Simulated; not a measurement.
## CuPd (Skaergaardite, Pm-3m): heat capacity C_V against temperature, fitted and tested on a withheld row

The database entry behind the starting cell differs from later determinations by our own check (about 0.35 % long), so it need not match the best structure at ambient conditions.

System: CuPd (Skaergaardite, Pm-3m), 1 Cu and 1 Pd in the cell. Cell as run: a = 2.961, b = 2.961, c = 2.961 Å, angles 90.0, 90.0, 90.0°, 2 atoms. From the study “CuPd (Skaergaardite, Pm-3m): phonons and vibrational spectra”.

Method: DFT PBEsol, scalar-relativistic, plane waves, PAW; PAW set soft_1. Settings shared by all rows: cutoff 420 eV, 16×16×16 k-mesh, 4×4×4 q-mesh, Methfessel-Paxton occupations, smearing width 0.2 eV, PAW set soft 1. The program's warnings: eigensolver not converged. The phonon runs are without spin polarisation, although the cell has an odd electron count. A phonon run warned that its eigensolver left some bands unconverged in a pass. These are harmonic frequencies at zero temperature: anharmonic shifts, linewidths and thermal expansion are left out.

Harmonic thermodynamic functions per atom, from the density of states. Interpolated from a 4×4×4 q mesh.

The table, with one value held back:

```
temperature (K)  heat capacity C_V (J/mol-atom/K)
              0                              0.00
             50                              7.17
            100                             16.19
            200                                 ?
            300                             23.61
            400                             24.18
            500                             24.45
            600                             24.60
            700                             24.69
            800                             24.75
            900                             24.79
           1000                             24.82
```

Q: What heat capacity C_V should the row at temperature = 200 K hold? Fit a suitable law to the other rows.

**Law.** At high temperature the harmonic heat capacity approaches 3R as C_V = 3R (1 − Θ²/20T² + b/T⁴), a parabola in 1/T², with Θ the second-moment Debye temperature. Only rows above 0.85 × 3R are used. In symbols, C_V = c0 + c1 w + c2 w², w = 10⁴/T², with heat capacity C_V in J/mol-atom/K.

**Fit.** Least squares on 8 rows gives c0 = 24.9444, c1 = -12.5342 and c2 = 4.732.

```
temperature (K)         w  computed     fit  computed − fit
            300   0.11111     23.61  23.610           0.000
            400    0.0625     24.18  24.179           0.001
            500      0.04     24.45  24.451          -0.001
            600  0.027778     24.60  24.600           0.000
            700  0.020408     24.69  24.691          -0.001
            800  0.015625     24.75  24.750           0.000
            900  0.012346     24.79  24.790           0.000
           1000      0.01     24.82  24.820           0.000
```

The intercept, 24.94, stands against 3R = 24.94 J/(mol K). From the linear term, Θ = √(−20 × 10⁴ c1 / c0) = 317 K.

**Prediction.** At temperature = 200 K, w = 0.25, so the law predicts 22.107 J/mol-atom/K. The computed value is 22.11 J/mol-atom/K, within one unit of its last digit of the prediction. The row lies beyond the fitted rows, so this is an extrapolation. The miss is of the size of the rounding of the printed values.

Measured cost: 11 min on 4 threads of Arm Neoverse V1, shared host (DFPT phonons, PBEsol, CuPd, 2 atoms, k-mesh 16×16×16, cutoff 420 eV, q-mesh 4×4×4).

[Logs are printed without paths, hosts, clocks, repeated set-up lines and the standing remarks that a program may print on its own settings, such as how far it seeks lower states.]

[Hosts, paths, dates, database ids (printed as entryN), source tags and the programs' standing remarks are cut or masked in the printed files.]
